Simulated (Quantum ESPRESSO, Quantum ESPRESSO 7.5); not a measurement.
# Mo(110) under a row of overlayers

Which overlayers raise and which lower the work function of Mo(110), and does electronegativity predict it?

Main program and level: Quantum ESPRESSO 7.5; plane-wave DFT, LDA, GBRV ultrasoft pseudopotentials (geometry by pw.x at PBE, GBRV ultrasoft).

The experiments to compare with:

“Anisotropic work function of elemental crystals” (2019, arxiv:1902.07811) quotes from earlier work for Mo (clean (110) face): work function (clean (110) face) 4.95 eV.

### 1. Set-up

The cell holds 5 atoms: 5 Mo. Its edges and angles: a = 2.728 Å, b = 2.728 Å, c = 24.910 Å, α = 90.0°, β = 90.0°, γ = 70.5°. It derives from Mo. Vacuum lies along c.

This is the clean slab. Each overlayer is one atom a surface cell, set on the top site and held there by symmetry.

### 2. Relaxing the ions, clean face, with nosym = False

A first try, with the settings that serve most slabs.

The input, clean.relax.try.in:

```
&control
  prefix = 'clean.relax'
  outdir = './out'
  pseudo_dir = './pseudo'
  nstep = 40
  forc_conv_thr = 0.001
  calculation = 'relax'
/
&system
  ibrav = 0
  nat = 5
  ntyp = 1
  ecutwfc = 40
  ecutrho = 200
  occupations = 'smearing'
  smearing = 'mv'
  degauss = 0.02
/
&electrons
  conv_thr = 1e-07
  mixing_beta = 0.4
  electron_maxstep = 120
  mixing_mode = 'local-TF'
/
&ions
/
ATOMIC_SPECIES
  Mo  95.9500  mo_pbe_v1.uspp.F.UPF
CELL_PARAMETERS angstrom
  2.22738636073762 -1.57500000000000 0.00000000000000
  2.22738636073762 1.57500000000000 0.00000000000000
  0.00000000000000 0.00000000000000 24.90954544295050
ATOMIC_POSITIONS crystal
  Mo  0.000000000000 0.000000000000 0.321162022740 0 0 0
  Mo  0.500000000000 0.500000000000 0.410581011370 0 0 0
  Mo  0.000000000000 0.000000000000 0.500000000000 0 0 0
  Mo  0.500000000000 0.500000000000 0.589418988630
  Mo  0.000000000000 0.000000000000 0.678837977260
K_POINTS automatic
  10 10 1 0 0 0
```

On the command line:

```sh
$ OMP_NUM_THREADS=1 mpirun -n 4 pw.x -nk 4 -in clean.relax.try.in > clean.relax.try.out
```

Log:

```text
Program PWSCF v.7.5 starts
[citation notice left out]

     Parallel version (MPI & OpenMP), running on       4 processor cores
     Number of MPI processes:                 4
     Threads/MPI process:                     1

     MPI processes distributed on     1 nodes
[...]
Current dimensions of program PWSCF are:
     Max number of different atomic species (ntypx) = 10
     Max number of k-points (npk) =  40000
     Max angular momentum in pseudopotentials (lmaxx) =  4
     Message from routine setup:
     using ibrav=0 with symmetry is DISCOURAGED, use correct ibrav instead

     K-points division:     npool     =       4
     Subspace diagonalization in iterative solution of the eigenvalue problem:
     a serial algorithm will be used

     G-vector sticks info
     --------------------
     sticks:   dense  smooth     PW     G-vecs:    dense   smooth      PW
     Sum         399     315     99                56473    40267    7579

     Using Slab Decomposition

     bravais-lattice index     =            0
     lattice parameter (alat)  =       5.1551  a.u.
     unit-cell volume          =    1179.4201 (a.u.)^3
     number of atoms/cell      =            5
     number of atomic types    =            1
     number of electrons       =        70.00
     number of Kohn-Sham states=           42
     kinetic-energy cutoff     =      40.0000  Ry
     charge density cutoff     =     200.0000  Ry
     scf convergence threshold =      1.0E-07
     mixing beta               =       0.4000
     number of iterations used =            8  local-TF  mixing
     energy convergence thresh.=      1.0E-04
     force convergence thresh. =      1.0E-03
     Exchange-correlation= SLA  PW   PBE  PBE
                           (   1   4   3   4   0   0   0)
     nstep                     =           40

[...]
PseudoPot. # 1 for Mo read from file:
     ./pseudo/mo_pbe_v1.uspp.F.UPF
     Pseudo is Ultrasoft + core correction, Zval = 14.0
     Generated by new atomic code, or converted to UPF format
     Using radial grid of  889 points,  6 beta functions with:
                l(1) =   0
                l(2) =   0
                l(3) =   1
                l(4) =   1
                l(5) =   2
                l(6) =   2
     Q(r) pseudized with  6 coefficients,  rinner =    1.000   1.000   1.000
                                                       1.000   1.000

     atomic species   valence    mass     pseudopotential
     Mo               14.00    95.95000     Mo( 1.00)

      8 Sym. Ops., with inversion, found

   Cartesian axes

     site n.     atom                  positions (alat units)
         1        Mo     tau(   1) = (   0.0000000   0.0000000   2.9325728  )
[...]
negative rho (up, down):  3.012E-04 0.000E+00

[...]
total energy              =    -696.49798241 Ry
     estimated scf accuracy    <       0.93764685 Ry

[...]
iteration # 16     ecut=    40.00 Ry     beta= 0.40
[...]
negative rho (up, down):  3.774E-03 0.000E+00

[...]
total energy              =    -696.50861863 Ry
     estimated scf accuracy    <       0.00000033 Ry

     iteration # 17     ecut=    40.00 Ry     beta= 0.40
[...]
negative rho (up, down):  3.777E-03 0.000E+00

[...]
End of self-consistent calculation

          k = 0.0000 0.0000 0.0000 (  4987 PWs)   bands (ev):

   -54.3005 -54.2341 -54.1127 -53.9542 -53.9514 -28.8540 -28.5701 -28.1821
   -27.9854 -27.8690 -27.8551 -27.6813 -27.6358 -27.6245 -27.6239 -27.5902
   -27.4739 -27.4652 -27.3355 -27.3355   0.1261   1.0556   1.7808   2.1085
     2.2177   3.7300   4.1578   4.7457   5.2560   5.5235   5.5393   5.5926
     5.6770   5.9899   6.2406   6.9687   7.3799   8.1318   8.2918   8.3066
     8.3937   8.4952

[...]
the Fermi energy is     7.0725 ev

!    total energy              =    -696.50861868 Ry
     estimated scf accuracy    <       0.00000005 Ry
     smearing contrib. (-TS)   =      -0.00151819 Ry
     internal energy E=F+TS    =    -696.50710049 Ry

     The total energy is F=E-TS. E is the sum of the following terms:
     one-electron contribution =   -6102.61074808 Ry
     hartree contribution      =    3058.36774306 Ry
     xc contribution           =     -96.54201667 Ry
     ewald contribution        =    2444.27792120 Ry

     convergence has been achieved in  17 iterations

     negative rho (up, down):  3.777E-03 0.000E+00

     Forces acting on atoms (cartesian axes, Ry/au):

     atom    1 type  1   force =     0.00000000    0.00000000    0.02052587
     atom    2 type  1   force =     0.00000000    0.00000000   -0.02554940
     atom    3 type  1   force =     0.00000000    0.00000000    0.00000000
     atom    4 type  1   force =     0.00000000    0.00000000    0.02554940
     atom    5 type  1   force =     0.00000000    0.00000000   -0.02052587

     Total force =     0.032773     Total SCF correction =     0.000872

     BFGS Geometry Optimization
     Energy error            =      9.5E-04 Ry
     Gradient error          =      2.6E-02 Ry/Bohr

     number of scf cycles    =   1
     number of bfgs steps    =   0

     energy             new  =    -696.5086186807 Ry

     new trust radius        =       0.0255494031 bohr
     new conv_thr            =       0.0000001000 Ry

ATOMIC_POSITIONS (crystal)
Mo               0.0000000000        0.0000000000        0.3211620227    0   0   0
Mo               0.5000000000        0.5000000000        0.4105810114    0   0   0
Mo               0.0000000000        0.0000000000        0.5000000000    0   0   0
Mo               0.5000000000        0.5000000000        0.5899617589
Mo               0.0000000000        0.0000000000        0.6784019267

 %%%%%%%%%%%%%%%%%%%%%%%%%%%%%%%%%%%%%%%%%%%%%%%%%%%%%%%%%%%%%%%%%%%%%%%%%%%%%%
     Error in routine checkallsym (1):
     some of the original symmetry operations not satisfied
 %%%%%%%%%%%%%%%%%%%%%%%%%%%%%%%%%%%%%%%%%%%%%%%%%%%%%%%%%%%%%%%%%%%%%%%%%%%%%%

     stopping ...
[the rest left out]
```

Elapsed: 62 s, on 4 MPI ranks of Arm Neoverse V1, shared host; peak memory 0.47 GiB.

This try failed: “checkallsym (1): some of the original symmetry operations not satisfied”.

The message: “checkallsym (1): some of the original symmetry operations not satisfied”. The slab starts symmetric, and holding atoms on one side alone breaks that symmetry at the first step; without symmetry the check falls away, at the price of more k points.

(Part 1 of 12 ends here.)

[Logs are printed without paths, hosts, clocks, repeated set-up lines and the standing remarks that a program may print on its own settings, such as how far it seeks lower states.]

[Hosts, paths, dates, database ids (printed as entryN), source tags and the programs' standing remarks are cut or masked in the printed files.]

[Maps of the electrostatic potential energy from the unnamed code leave out the sawtooth potential of an applied field or a dipole correction, so their vacuum need not be flat; planar profiles and work functions include it.]
